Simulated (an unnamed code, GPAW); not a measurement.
**YF (model structure): what the settings do to the optical spectrum**

How far do the settings move the optical read-outs of YF (model structure)? The cell was made here by substitution or stacking, whether or not such a phase is known. The cell is first relaxed with the unnamed code.

Main program and level: GPAW 26.7.0; DFT, RPBE, plane-wave PAW (GPAW data sets), scalar-relativistic, RPA, optical limit.

### Step 1. The structure

The cell holds 4 atoms: 2 Y and 2 F. Cell: a = 3.232 Å, b = 3.232 Å, c = 34.392 Å, α = 90.0°, β = 90.0°, γ = 60.0°. All Cl replaced by F in a single layer of YCl. Vacuum lies along c. The height across the vacuum is the one that the program set for its solve, not the one typed.

### Step 2. Relaxation

The structure was built or cut out here, so it is relaxed before any spectrum is computed.

This step: DFT, RPBE, plane-wave PAW, default files, scalar-relativistic, relaxation (unnamed code).

Input file input.yaml:

```yaml
crystal:
  lattice:
    - [3.23186113, -2.9e-09, 0.0]
    - [1.6159305675, 2.7988738386, 0.0]
    - [0.0, 0.0, 22.149085]
  atoms:
    - { symbol: "Y", position: [0.6666666667, 0.6666666667, 0.44630757] }
    - { symbol: "Y", position: [0.3333333333, 0.3333333333, 0.55369243] }
    - { symbol: F, position: [0.0, 0.0, 0.38044167] }
    - { symbol: F, position: [0.0, 0.0, 0.61955833] }
  periodic: [true, true, false]
kpoints:
  mp_grid: { grid: [8, 8, 1] }
scf:
  occupations: { method: fermi_dirac, width: 0.05 }
hamiltonian:
  xc: rpbe
output:
  forces: true
  stress: true
relax:
  f_tol: 0.02
  max_steps: 50
  cell: {}
```

The run is started by

```console
dft run input.yaml --threads 1 --pin off --max-ram 4096MiB --backend cpu --events-out ev --progress --plain --runs-dir out
```

Numbers of over 12 decimals in the logs are rounded to 6 here.

The program printed:

```text
[...]
F+E_penalty+E_count = -9336.06085179 eV   max|allowed force component| = 6.092e-4 eV/Å   (the final SCF, on the basis selected at the relaxed cell)
  cell:  # Å, volume = 399.4734 Å³
    - [3.662243, -3.278681990653203e-9, 0]
    - [1.831122, 3.171596, 0]
    - [0, 0, 34.392430]
  atoms:
    - { symbol: Y, position: [0.666667, 0.666667, 0.280353] }
    - { symbol: Y, position: [0.333333, 0.333333, 0.363658] }
    - { symbol: F, position: [0, 0, 0.246731] }
    - { symbol: F, position: [0, 0, 0.397280] }
[key lines of the parts left out:]
SCF converged after 5 iterations
Free energy (F): -9336.060852 eV
Fermi energy:    -3.006790 eV
P = ½ c Tr σ = 0.0058 N/m
```

Elapsed: 58 s, on 1 thread of Arm Neoverse V2, shared host; peak memory 0.51 GiB.

With the open boundary the program solves in a cell lengthened to 34.4 Å along the normal; volumes below are of that cell.

Step by step:

```tsv
step	energy less that of the first step (eV)	largest force component (eV/Å)	volume (Å³)
1	0.0000	3.5881	311.10
2	-0.9106	0.9443	320.95
3	-1.1222	0.8587	328.80
4	-1.5903	0.5122	360.16
5	-1.6012	0.5753	394.41
6	-1.6661	0.0532	379.31
7	-1.6661	0.0120	380.05
8*	-1.7961	0.0174	380.05
9	-1.8213	0.0398	390.52
10	-1.8221	0.0461	401.28
11	-1.8243	0.0023	398.96
12*	-1.8336	0.0027	398.96
13	-1.8334	0.0006	399.47
14*	-1.8336	0.0006	399.47
```

Relaxation steps marked * repeat the geometry before them on a plane-wave basis chosen anew for their cell, so energy and pressure can jump there.

The run keeps the 12 symmetry operations that it works with, so distortions that break them were not tested.

```tsv
cell as run	before	after	change
a (Å)	3.232	3.662	+13.3 %
b (Å)	3.232	3.662	+13.3 %
```

The atoms that moved most (Å, along periodic axes as changes of fractional coordinates times the final cell, across vacuum about the mean position):

```tsv
atom	dx	dy	dz	length
Y2	0.000	0.000	0.243	0.243
Y1	0.000	0.000	-0.243	0.243
F4	0.000	0.000	-0.059	0.059
F3	0.000	0.000	0.059	0.059
```

Final coordinates:

```xyz
4
Lattice="3.6622 0.0000 0.0000 1.8311 3.1716 0.0000 0.0000 0.0000 34.3924" Properties=species:S:1:pos:R:3
Y     3.6622    2.1144    9.6420
Y     1.8311    1.0572   12.5071
F     0.0000    0.0000    8.4857
F     0.0000    0.0000   13.6634
```

The relaxation ends with a largest force component of 6.1e-4 eV/Å.

### Step 3. Ground state

The self-consistent density comes first; it also tells whether there is a gap, which decides the occupations and the need for a Drude term.

This step: DFT, RPBE, plane-wave PAW (GPAW data sets), scalar-relativistic, ground state (GPAW 26.7.0).

The cell differs from the one that the last finished run ended in (c 34.392 → 22.149 Å).

Input file gs.py:

```python
from ase import Atoms
from ase.dft.bandgap import bandgap
from gpaw import GPAW, PW, FermiDirac

atoms = Atoms(['Y', 'Y', 'F', 'F'],
              cell=[[3.662243048559, -0.000000003267, 0.000000000000],
                    [1.831121527109, 3.171595513252, 0.000000000000],
                    [0.000000000000, 0.000000000000, 22.149085000000]],
              scaled_positions=[[0.666666666667, 0.666666666667, 0.435323503500],
                                [0.333333333333, 0.333333333333, 0.564676496500],
                                [1.000000000000, 0.000000000000, 0.383116104700],
                                [0.000000000000, 1.000000000000, 0.616883895300]],
              pbc=[True, True, False])
atoms.calc = GPAW(mode=PW(450), xc='RPBE', kpts={'size': (7, 7, 1), 'gamma': True},
                  occupations=FermiDirac(0.05), maxiter=150, txt='gs.txt')
print('energy (eV)', atoms.get_potential_energy())
print('Fermi level (eV)', atoms.calc.get_fermi_level())
print('valence electrons', atoms.calc.get_number_of_electrons())
print('gap (eV)', bandgap(atoms.calc, output=None)[0])
print('direct gap (eV)', bandgap(atoms.calc, direct=True, output=None)[0])
atoms.calc.write('gs.gpw')
```

The run is started by

```console
OMP_NUM_THREADS=1 python gs.py
```

The program printed:

```text
__  _  _
 | _ |_)|_||  |
 |__||  | ||/\| - 26.7.0

Versions:
  Python: 3.12.14
  ASE:    3.29.0
  Numpy:  2.5.5
  Scipy:  1.18.1
  Libxc:  7.0.0

Input parameters:
  mode=PW(ecut=450.000000),
  kpts=MonkhorstPack(size=(7, 7, 1), gamma=True),
  maxiter=150,
  occupations=Occupations(name='fermi-dirac', width=0.05, fixmagmom=False),
  xc=XC(name='RPBE')

Diagonalizing LCAO Hamiltonian
Converting LCAO to pw mode

[...]
|          0 |       -43.244 |     2.000 |
|        ... |               |           |
|         10 |        -6.910 |     2.000 |
|         11 |        -6.882 |     2.000 |
[...]
|         24 |         2.750 |     0.000 |
|         25 |         3.257 |     0.000 |

No gap
No difference between direct/indirect transitions
vacuum-level: 3.091  # V

--- standard output ---
energy (eV) -20.980440
Fermi level (eV) 0.082895
valence electrons 36.0
gap (eV) 0.0
direct gap (eV) 0.0
[key lines of the parts left out:]
Converged in 10 steps
Free energy:     -21.012491
dipole moment: (-32.949484, -19.023393, 0.000010)  # |e|*Ang
```

Read-outs, printed or worked out from the files:

```
energy       : -20.98 eV
Fermi energy : 0.08289 eV
electrons    : 36
```

There are states at the Fermi level within the smearing, so the occupations stay smeared and the carriers get a Drude term.

### Step 4. Bands for the response

The response needs many more empty bands than the density does.

This step: DFT, RPBE, plane-wave PAW (GPAW data sets), scalar-relativistic, bands at fixed density (GPAW 26.7.0).

Input file nscf.py:

```python
from ase.dft.bandgap import bandgap
from gpaw import GPAW, FermiDirac

calc = GPAW('gs.gpw').fixed_density(kpts={'size': (24, 24, 1), 'gamma': True}, nbands=69, convergence={'bands': 63},
                                    occupations=FermiDirac(0.05), txt='nscf.txt')
print('gap (eV)', bandgap(calc, output=None)[0])
print('direct gap (eV)', bandgap(calc, direct=True, output=None)[0])
print('top band over the Fermi level (eV)', min(calc.get_eigenvalues(kpt=k)[62] for k in range(len(calc.get_ibz_k_points()))) - calc.get_fermi_level())
calc.write('full.gpw', mode='all')
```

The run is started by

```console
OMP_NUM_THREADS=1 python nscf.py
```

The program printed:

```text
Diagonalizing LCAO Hamiltonian
Converting LCAO to pw mode
convergence criteria:
- Maximum integral of absolute [eigenst]ate change: 4e-08 eV^2 / valence electron
maximum number of iterations: 150

SCF iterations
|iter     |      energy | eigst |  dens |
|iter:   1||             | +3.27 |       |
|iter:   2||             | +1.97 |       |
|iter:   3||             | +0.88 |       |
[...]
|iter:  20||             | -7.00 |       |
|iter:  21||             | -7.36 |       |
|iter:  22||             | -7.67c|       |
SCF steps: 22
  __  _  _
 | _ |_)|_||  |
 |__||  | ||/\| - 26.7.0

Versions:
  Python: 3.12.14
  ASE:    3.29.0
  Numpy:  2.5.5
  Scipy:  1.18.1
  Libxc:  7.0.0

Input parameters:
  mode=PW(ecut=450.000000),
  convergence={'bands': 63},
  gpts=array([ 18,  18, 112]),
  kpts=MonkhorstPack(size=(24, 24, 1), gamma=True),
  maxiter=150,
  nbands=69,
  occupations=Occupations(name='fermi-dirac', width=0.05, fixmagmom=False),
  parallel={},
  xc=XC(name='RPBE')

--- standard output ---
gap (eV) 0.0
direct gap (eV) 0.0
top band over the Fermi level (eV) 16.122138
```

### Step 5. Dielectric function, RPA

Transitions between filled and empty bands, summed over the zone, give the optical response, so mesh, band count and broadening shape it.

The induced potential is part of this response.

This step: DFT, RPBE, plane-wave PAW (GPAW data sets), scalar-relativistic, RPA, optical limit (GPAW 26.7.0).

Input file df.py:

```python
from gpaw.response.df import DielectricFunction

df = DielectricFunction('full.gpw', frequencies={'type': 'nonlinear', 'domega0': 0.03, 'omega2': 8},
                        ecut=50,
                        eta=0.1,
                        nbands=63,
                        truncation='2D',
                        rate=0.03,
                        txt='df.txt')
for direction in ['x', 'z']:
    df.get_polarizability(xc='RPA', direction=direction, filename=f'df_{direction}.csv')
```

The run is started by

```console
OMP_NUM_THREADS=1 python df.py
```

The program printed:

```text
Using integrator: PointIntegrator
NonLinearFrequencyDescriptor(from 0.000 to 61.537 eV, 491 points)
Nonperiodic BCs:  [False False  True]
Using integrator: PointIntegrator
NonLinearFrequencyDescriptor(from 0.000 to 61.537 eV, 491 points)
Nonperiodic BCs:  [False False  True]
Using integrator: PointIntegrator

Calculating chi0 body with:
    Ground state adapter containing:
    Number of spins: 1
    Number of kpoints: 576
    Number of irreducible kpoints: 61
    Number of completely occupied states: 16
    Number of partially occupied states: 19

[...]
Integral kind: spectral function wings

Calculating drude chi0 with:
    Number of frequency points:491
    Plasma frequency decay rate: 0.03 eV

    Ground state adapter containing:
    Number of spins: 1
    Number of kpoints: 576
    Number of irreducible kpoints: 61
    Number of completely occupied states: 16
    Number of partially occupied states: 19

Symmetries of q_c:
    Direct symmetries (Uq -> q): 12
    Indirect symmetries (TUq -> q): 0
In total 12 allowed symmetries.

61 groups of equivalent kpoints. 89.409722% reduction.

Integral kind: intraband
Plasma frequency:
[[1.27+0.j 0.  -0.j 0.  +0.j]
 [0.  -0.j 1.27+0.j 0.  -0.j]
 [0.  +0.j 0.  -0.j 0.01-0.j]]
```

Read-outs, printed or worked out from the files:

```
strongest absorbance peak : 7.623 eV
peak absorbance           : 7.790 %
```

The absorbance of the free sheet, E ∥ x has structure finer than the step of the table below, so its rows give means over 0.5 eV, whole bins alone (the curve runs from 0.305 to 16.0 eV). Peaks (eV: height): 2.39: 5.88, 3.43: 5.51, 7.61: 7.78, 8.58: 7.19, 10.38: 7.62, 14.49: 2.95.

The absorbance of the free sheet, E ∥ x by photon energy; means over each step:

```tsv
photon energy (eV)	absorbance of the free sheet, E ∥ x (%)
1.0	0.486
1.5	1.44
2.0	3.12
2.5	5.02
3.0	4.49
3.5	5.36
4.0	4.96
4.5	4.80
5.0	3.88
5.5	4.25
6.0	4.55
6.5	6.68
7.0	7.09
7.5	7.32
8.0	6.29
8.5	6.37
9.0	5.01
9.5	5.07
10.0	6.36
10.5	7.21
11.0	5.21
11.5	4.94
12.0	4.29
12.5	2.77
13.0	2.14
13.5	2.19
14.0	2.76
14.5	2.88
15.0	2.72
15.5	2.26
```

### Step 6. Tetrahedron sum

Tetrahedron integration interpolates energies linearly between mesh points.

Edit df.py of step 5 so:

```diff
@@ -7,5 +7,6 @@
                         truncation='2D',
+                        integrationmode='tetrahedron integration',
                         rate=0.03,
                         txt='df.txt')
-for direction in ['x', 'z']:
+for direction in ['x']:
     df.get_polarizability(xc='RPA', direction=direction, filename=f'df_{direction}.csv')
```

The run is started by

```console
OMP_NUM_THREADS=1 python df.py
```

The program printed:

```text
Using integrator: TetrahedronIntegrator
NonLinearFrequencyDescriptor(from 0.000 to 61.537 eV, 491 points)
Nonperiodic BCs:  [False False  True]
Using integrator: TetrahedronIntegrator
NonLinearFrequencyDescriptor(from 0.000 to 61.537 eV, 491 points)
Nonperiodic BCs:  [False False  True]
Using integrator: TetrahedronIntegrator

Calculating chi0 body with:
    Ground state adapter containing:
    Number of spins: 1
    Number of kpoints: 576
    Number of irreducible kpoints: 61
    Number of completely occupied states: 16
    Number of partially occupied states: 19

[...]
In total 12 allowed symmetries.

61 groups of equivalent kpoints. 89.409722% reduction.

Calculating drude chi0 with:
    Number of frequency points:491
    Plasma frequency decay rate: 0.03 eV

    Ground state adapter containing:
    Number of spins: 1
    Number of kpoints: 576
    Number of irreducible kpoints: 61
    Number of completely occupied states: 16
    Number of partially occupied states: 19

Symmetries of q_c:
    Direct symmetries (Uq -> q): 12
    Indirect symmetries (TUq -> q): 0
In total 12 allowed symmetries.

61 groups of equivalent kpoints. 89.409722% reduction.

Plasma frequency:
[[1.26+0.j 0.  -0.j 0.  +0.j]
 [0.  +0.j 1.26+0.j 0.  -0.j]
 [0.  -0.j 0.  +0.j 0.01+0.j]]
```

This step gave:

| Quantity | Value |
| --- | --- |
| strongest absorbance peak | 7.627 eV |
| peak absorbance | 7.709 % |

The tetrahedron sum gives smoother curves; where it departs from the point sum, at least one of the two isn't converged on this mesh.

The absorbance of the free sheet has structure finer than the step of the table below, so its rows give means over 0.5 eV, whole bins alone (the curve runs from 0.305 to 16.0 eV). Peaks (eV: height): base run 2.39: 5.88, 3.43: 5.51, 7.61: 7.78, 8.58: 7.19, 10.38: 7.62, 14.49: 2.95; tetrahedron sum 2.39: 5.83, 3.34: 5.73, 7.61: 7.70, 8.58: 7.20, 10.38: 7.69, 14.68: 2.96.

The runs together. Table of absorbance of the free sheet by photon energy; means over each step:

```tsv
photon energy (eV)	base run (%)	tetrahedron sum (%)
1.0	0.486	0.540
1.5	1.44	1.48
2.0	3.12	3.03
2.5	5.02	5.03
3.0	4.49	4.63
3.5	5.36	5.59
4.0	4.96	4.95
4.5	4.80	4.66
5.0	3.88	3.89
5.5	4.25	4.09
6.0	4.55	4.48
6.5	6.68	6.34
7.0	7.09	7.08
7.5	7.32	7.19
8.0	6.29	6.18
8.5	6.37	6.35
9.0	5.01	5.18
9.5	5.07	5.06
10.0	6.36	6.46
10.5	7.21	7.48
11.0	5.21	5.07
11.5	4.94	4.84
12.0	4.29	4.22
12.5	2.77	2.76
13.0	2.14	2.11
13.5	2.19	2.16
14.0	2.76	2.65
14.5	2.88	2.85
15.0	2.72	2.72
15.5	2.26	2.25
```

The strongest peak hardly moves (7.623 to 7.627 eV).

[end of part 1 of 2]

[Machine, clock and banner lines and Python warnings are left out of the logs.]

[Logs are printed without paths, hosts, clocks, repeated set-up lines and the standing remarks that a program may print on its own settings, such as how far it seeks lower states.]

[Hosts, paths, dates, database ids (printed as entryN), source tags and the programs' standing remarks are cut or masked in the printed files.]
